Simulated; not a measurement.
## N_C in C (Fd-3m), charge 0

One charge state (0) of a substitutional impurity in C (Fd-3m), run in a cell of 216 host atoms with 1 C taken out and 1 N put in.

Program: an electronic-structure code. Level of theory: plane-wave PAW DFT, PBEsol and HSE06; relaxation and single points of a defect supercell. Results are calculated unless marked as measured.

Report form: the programs' logs are mostly left out.

**1. Starting point**

The cell holds 216 atoms: 215 C and 1 N. Its edges and angles: a = 10.636 Å, b = 10.636 Å, c = 10.636 Å, α = 90.0°, β = 90.0°, γ = 90.0°. It derives from C (space group Fd-3m). Nearest the centre at fractional (0.417, 0.417, 0.417): N109 at 0.00 Å, C106 at 1.54 Å, C108 at 1.54 Å, C107 at 1.54 Å, C105 at 1.54 Å, C40 at 2.51 Å, C86 at 2.51 Å, C39 at 2.51 Å.

Known beforehand: the electronic dielectric constant, 5.87, and the static one, 5.87, from a response run on this crystal (DFPT, PBEsol) at that run's own cell.

The cell's shortest repeat is 10.6 Å.

The total moment is held at 1 μB.

**2. Geometry, PBEsol**

Random displacements of about 0.05 Å break the site symmetry at the start, so that the relaxation can reach a distorted minimum if there is one. Forces are taken at one point at (¼, ¼, ¼). The electron count is odd, so at least one spin is unpaired; this run locks the moment at 1 μB.

The input, q0_M1.relax/input.yaml:

```yaml
crystal:
  lattice:
    - [3.54539144, 0.0, 0.0]
    - [0.0, 3.54539144, 0.0]
    - [0.0, 0.0, 3.54539144]
  atoms:
    - { symbol: C, position: [0.0, 0.0, 0.0] }
    - { symbol: C, position: [0.0, 0.5, 0.5] }
    - { symbol: C, position: [0.5, 0.0, 0.5] }
    - { symbol: C, position: [0.5, 0.5, 0.0] }
    - { symbol: C, position: [0.25, 0.25, 0.25] }
    - { symbol: C, position: [0.25, 0.75, 0.75] }
    - { symbol: C, position: [0.75, 0.25, 0.75] }
    - { symbol: C, position: [0.75, 0.75, 0.25] }
  supercell: [3, 3, 3]
  defects: [{ substitution: { at: 108, symbol: "N" } }]
basis:
  ecutwfc: 420
  xc_grid: 2
hamiltonian:
  xc: pbesol
kpoints:
  mp_grid: { grid: [1, 1, 1], shift: [0.25, 0.25, 0.25] }
magnetization:
  spin_polarized: true
  initial_magnetization: 1
  spin_locking: { lock_magnetization: hard }
scf:
  occupations: { method: fixed }
  max_iter: 100
output:
  forces: true
  charged_corrections:
    epsilon: 5.87
    static_epsilon: 5.87
    defect_position: [0.416667, 0.416667, 0.416667]
relax:
  f_tol: 0.02
  max_steps: 60
  random_displacement: { amplitude: 0.05, seed: 12 }
checkpoint:
  write: "../q0_M1.relax.run"
  compress: false
  write_wavefunctions: true
  write_every: 100000
```

Launch:

```
> dft run input.yaml --threads 10 --pin off --max-ram 65945MiB --backend cuda --events-out ev --progress --plain --runs-dir out
```

Run time: 16 s. Hardware: 1 × NVIDIA H100 80GB HBM3 with 10 threads of AMD EPYC 7R13 (Zen 3), shared host; peak memory 2.9 GiB; 50 s of CPU time.

The steps of the relaxation:

```csv
step,energy less that of the first step (eV),largest force component (eV/Å)
1,0.0000,3.4224
2,-9.5707,1.8376
3,-11.8096,1.9600
4,-12.4100,1.0685
5,-12.4506,0.1060
6,-12.4518,0.0383
7,-12.4519,0.0088
```

The atoms that moved most (Å, from the sites as typed, ahead of the random displacement, the mean shift of all atoms taken out):

```csv
atom,dx,dy,dz,length
C107,0.140,-0.142,0.139,0.243
N109,-0.128,0.130,-0.128,0.223
C108,-0.044,0.020,-0.019,0.052
C106,-0.019,0.020,-0.044,0.052
C105,-0.019,0.044,-0.019,0.051
C88,0.020,-0.020,0.025,0.038
C86,0.025,-0.020,0.020,0.038
C111,0.019,-0.025,0.019,0.037
```

The largest force component ends at 0.0088 eV/Å, within the tolerance of 0.02 eV/Å. The energy fell by 12.45 eV, counted from the randomly displaced start.

Neighbours of N109 at the end:

```csv
atom,distance (Å)
C108,1.466
C106,1.466
C105,1.468
C107,2.001
C102,2.361
C40,2.361
C31,2.362
C112,2.494
C110,2.494
C39,2.495
C103,2.495
C16,2.496
C78,2.496
```

**3. Single point**

The relaxed structure is kept and the sampling changed to a 2×2×2 shifted mesh. This run also reports how far each state near the gap is spread, and the spin density at the nuclei.

The sampling is now a 2×2×2 shifted mesh.

The input, q0_M1.semi/input.yaml:

```yaml
crystal:
  checkpoint: "../q0_M1.relax.run"
  host: checkpoint
basis:
  ecutwfc: 420
  xc_grid: 2
hamiltonian:
  xc: pbesol
kpoints:
  mp_grid: { grid: [2, 2, 2], shift: [0.5, 0.5, 0.5] }
magnetization:
  spin_polarized: true
  initial_magnetization: 1
  spin_locking: { lock_magnetization: hard }
scf:
  occupations: { method: fixed }
  max_iter: 100
output:
  forces: true
  charged_corrections:
    epsilon: 5.87
    static_epsilon: 5.87
    defect_position: [0.416667, 0.416667, 0.416667]
  eigenvalues: true
  eigenstates: { localisation: true }
  populations: true
  efg: {}
  write_density: true
  write_potential: true
  volumetric_format: npy
checkpoint:
  read: "../q0_M1.relax.run"
  write: "../q0_M1.semi.run"
  compress: false
  write_wavefunctions: false
  write_every: 100000
```

Elapsed: 22 s, on 1 × NVIDIA H100 80GB HBM3 with 10 threads; peak memory 4.4 GiB; 2.8 min of CPU time.

Under PBEsol at a 2×2×2 shifted mesh the largest force component on this structure is 0.05 eV/Å.

From eigenstates.tsv, first k-point; energies on the run's zero. The participation number counts the atoms that a state is spread over, of 216; bands count from 0.

```csv
spin,band,energy (eV),occupation,participation,largest share on,share
down,426,12.671,1.00,166.4,C191,0.01
down,427,12.682,1.00,184.4,C21,0.01
down,428,12.707,1.00,184.6,C157,0.01
down,429,12.806,1.00,122.5,N109,0.05
down,430,13.256,1.00,212.8,C96,0.01
down,431,13.329,1.00,172.5,N109,0.03
down,432,17.074,0.00,6.7,C107,0.35
down,433,18.094,0.00,183.7,N109,0.02
down,434,18.146,0.00,209.3,C105,0.01
down,435,18.168,0.00,202.8,C31,0.01
down,436,18.262,0.00,179.7,C53,0.01
up,427,12.679,1.00,185.4,C21,0.01
up,428,12.703,1.00,184.7,C157,0.01
up,429,12.762,1.00,155.0,N109,0.03
up,430,13.252,1.00,212.7,C96,0.01
up,431,13.302,1.00,199.8,N109,0.02
up,432,16.147,1.00,4.9,C107,0.40
up,433,18.076,0.00,171.3,N109,0.02
up,434,18.143,0.00,209.6,C105,0.01
up,435,18.160,0.00,203.9,C31,0.01
up,436,18.254,0.00,184.3,C129,0.01
up,437,18.281,0.00,194.8,C28,0.01
```

Under PBEsol at the first k-point of a 2×2×2 shifted mesh, the highest filled state is spin up, spread over 5 of 216 atoms, and the lowest empty one, 0.93 eV above it, is spin down, spread over 7 of 216 atoms.

Löwdin populations of the atoms near the centre, and their excess over far atoms of the same element, which can also hold differences between inequivalent host sites (the log counts sites from 0):

```csv
atom,distance from the centre (Å),electrons,excess
N109,0.23,5.091,-
C106,1.53,3.899,-0.088
C105,1.54,3.899,-0.088
C108,1.54,3.899,-0.088
C107,1.78,4.064,0.077
C39,2.48,3.989,0.002
C110,2.48,3.989,0.002
C16,2.48,3.989,0.002
```

The largest moments in the atoms' spheres: C107 0.27, N109 0.14, C154 0.01, C92 0.01, C185 0.01, C111 -0.01 μB.

Isotropic hyperfine couplings from the contact spin densities (Fermi contact term with core polarisation, no dipolar part), the largest:

```csv
atom,isotope,distance from the centre (Å),contact spin density (e/Å³),A (MHz)
C107,13C,1.78,0.928,154.6
N109,14N,0.23,1.75,83.6
C154,13C,3.90,0.188,31.4
C92,13C,3.90,0.188,31.3
C185,13C,3.89,0.185,30.8
C88,13C,2.53,-0.102,-17.0
C86,13C,2.53,-0.102,-17.0
C111,13C,2.53,-0.101,-16.9
C157,13C,5.03,0.0767,12.8
C93,13C,5.03,0.0767,12.8
```

Spin density in the ac plane at fractional y = 0.417, through the centre, with atoms of C and N within 0.45 Å of it.

Ten even steps from '_' (-0.02 e/Å³) to '@' (0.36 e/Å³), each cell a mean:
```
____________________________________________________________
____________________________________________________________
____________________________________________________________
____________________________________________________________
____________________________________________________________
____________________________________________________________
____________________________________________________________
____________________________________________________________
____________________________________________________________
____________________________________________________________
____________________________________________________________
____________________________......__________________________
______________________..::..__....__________________________
______________________::@@##..______________________________
______________________..====..______________________________
______________________..____________________________________
____________________________________________________________
____________________________________________________________
____________________________________________________________
____________________________________________________________
____________________________________________________________
____________________________________________________________
____________________________________________________________
____________________________________________________________
```
Columns run along a (10.6 Å), rows up along c (10.6 Å). Atoms in or near the plane, at fractional coordinates: C at (0.08, 0.08), C at (0.25, 0.25), C at (0.08, 0.42), C at (0.25, 0.58), C at (0.08, 0.75), C at (0.25, 0.92), C at (0.42, 0.08), C at (0.58, 0.25), N at (0.40, 0.40), C at (0.59, 0.58), C at (0.42, 0.75), C at (0.58, 0.92), C at (0.75, 0.08), C at (0.92, 0.25) and more.

Valence density in the ac plane at fractional y = 0.417, through the centre, with atoms of C and N within 0.45 Å of it. It is the smooth field of the valence electrons, not physical close to the nuclei.

Values in e/Å³, 13 rows by 16 columns, each cell a mean:
```
0.4 0.2 0.4 1.2 1.4 0.6 0.2 0.3 0.9 1.5 0.9 0.3 0.2 0.6 1.4 1.2
0.4 0.2 0.4 1.1 1.3 0.6 0.2 0.3 0.9 1.4 0.9 0.3 0.3 0.6 1.3 1.1
0.8 1.2 0.8 0.3 0.3 0.6 1.2 1.0 0.4 0.3 0.4 1.1 1.2 0.6 0.3 0.3
0.9 1.6 0.9 0.3 0.2 0.6 1.5 1.2 0.4 0.2 0.4 1.2 1.5 0.6 0.2 0.3
0.5 0.4 0.5 0.9 1.0 0.6 0.4 0.4 0.8 1.1 0.8 0.4 0.4 0.6 1.0 0.9
0.4 0.1 0.4 1.3 1.6 0.6 0.1 0.2 0.9 1.7 1.0 0.2 0.2 0.6 1.6 1.3
0.7 0.8 0.6 0.5 0.5 0.5 0.7 0.4 0.4 0.5 0.6 0.7 0.8 0.6 0.5 0.5
1.0 1.7 1.0 0.2 0.2 1.0 3.1 1.6 0.2 0.1 0.4 1.4 1.6 0.6 0.2 0.2
0.6 0.7 0.6 0.6 0.6 0.8 1.2 0.7 0.5 0.6 0.6 0.7 0.7 0.6 0.6 0.6
0.4 0.1 0.4 1.4 1.6 0.6 0.2 0.2 1.0 1.7 0.9 0.2 0.2 0.6 1.6 1.3
0.5 0.4 0.5 0.9 0.9 0.6 0.4 0.5 0.7 0.9 0.7 0.5 0.4 0.6 0.9 0.8
1.0 1.6 0.9 0.2 0.2 0.6 1.5 1.3 0.4 0.2 0.4 1.3 1.5 0.6 0.2 0.3
0.8 1.2 0.8 0.4 0.3 0.6 1.1 1.0 0.4 0.3 0.5 1.0 1.1 0.6 0.3 0.4
```
Columns run along a (10.6 Å), rows up along c (10.6 Å). Atoms in or near the plane, at fractional coordinates: C at (0.08, 0.08), C at (0.25, 0.25), C at (0.08, 0.42), C at (0.25, 0.58), C at (0.08, 0.75), C at (0.25, 0.92), C at (0.42, 0.08), C at (0.58, 0.25), N at (0.40, 0.40), C at (0.59, 0.58), C at (0.42, 0.75), C at (0.58, 0.92), C at (0.75, 0.08), C at (0.92, 0.25) and more.

Electrostatic potential energy in the ac plane at fractional y = 0.417, through the centre, with atoms of C and N within 0.45 Å of it. With pseudopotentials it is smooth inside the atoms' cores, unlike the true potential.

Ten even steps from '0' (-51 eV) to '9' (15 eV), each cell a mean:
```
999999756899999975689999997568
999998300699999830069999983006
999998512799999851279999985127
999999888999999988899999998889
975689999997568999999756899999
830069999983006999998400699999
851279999985127999999512799999
988899999998889999999888999999
999999766899999975689999997568
999998400699999840069999983006
999998512799999952279999985127
999999888999999998899999998889
975689999998799999999756899999
830169999973149999998300699999
851279999972038999998512799999
988899999987679999999888999999
999999766899999975689999997568
999998301799999830169999983006
999998412799999851379999985127
999999878999999988899999998889
975689999997568999999756899999
830169999983016999998300699999
851279999985127999998512799999
988899999998889999999888999999
```
Columns run along a (10.6 Å; values clipped at the 3rd and 97th percentile), rows up along c (10.6 Å). Atoms in or near the plane, at fractional coordinates: C at (0.08, 0.08), C at (0.25, 0.25), C at (0.08, 0.42), C at (0.25, 0.58), C at (0.08, 0.75), C at (0.25, 0.92), C at (0.42, 0.08), C at (0.58, 0.25), N at (0.40, 0.40), C at (0.59, 0.58), C at (0.42, 0.75), C at (0.58, 0.92), C at (0.75, 0.08), C at (0.92, 0.25) and more.

**4. Relaxing the atoms, HSE06**

A change of functional changes the forces, most of all where a carrier localises, so the structure is relaxed again under HSE06.

The sampling is now the zone centre alone.

The input, q0_M1.hrelax/input.yaml:

```yaml
crystal:
  checkpoint: "../q0_M1.relax.run"
  host: checkpoint
basis:
  ecutwfc: 420
  xc_grid: 2
hamiltonian:
  xc: hse06
kpoints:
  mp_grid: { grid: [1, 1, 1] }
magnetization:
  spin_polarized: true
  initial_magnetization: 1
  spin_locking: { lock_magnetization: hard }
scf:
  occupations: { method: fixed }
  max_iter: 100
output:
  forces: true
  charged_corrections:
    epsilon: 5.87
    static_epsilon: 5.87
    defect_position: [0.416667, 0.416667, 0.416667]
relax:
  f_tol: 0.02
  max_steps: 40
  escape_saddle: false
checkpoint:
  read: "../q0_M1.relax.run"
  write: "../q0_M1.hrelax.run"
  compress: false
  write_wavefunctions: true
  write_every: 100000
```

Run time: 31 s. Hardware: 1 × NVIDIA H100 80GB HBM3 with 10 threads; peak memory 3.2 GiB.

The steps of the relaxation:

```csv
step,energy less that of the first step (eV),largest force component (eV/Å)
1,0.0000,0.2058
2,-0.0037,0.0698
3,-0.0042,0.0142
```

The atoms that moved most (Å):

```csv
atom,dx,dy,dz,length
C107,0.008,-0.006,0.009,0.013
N109,-0.005,0.003,-0.005,0.008
```

The largest force component ends at 0.0142 eV/Å, within the tolerance of 0.02 eV/Å. The energy fell by 0.00 eV.

Neighbours of N109 at the end:

```csv
atom,distance (Å)
C108,1.463
C106,1.463
C105,1.464
C107,2.022
C102,2.357
C40,2.357
C31,2.357
C112,2.494
C110,2.494
C103,2.494
C39,2.494
C78,2.495
C16,2.495
```

(Continued in part 2 of 2.)

[Logs are printed without paths, hosts, clocks, repeated set-up lines and the standing remarks that a program may print on its own settings, such as how far it seeks lower states.]

[Hosts, paths, dates, database ids (printed as entryN), source tags and the programs' standing remarks are cut or masked in the printed files.]

[A defect's name tells the site on which it was built; relaxed atoms can leave that site.]

[For some hosts the program warned that the k-mesh of the response run may be too coarse for force constants and the static dielectric constant; such warnings are not shown here.]
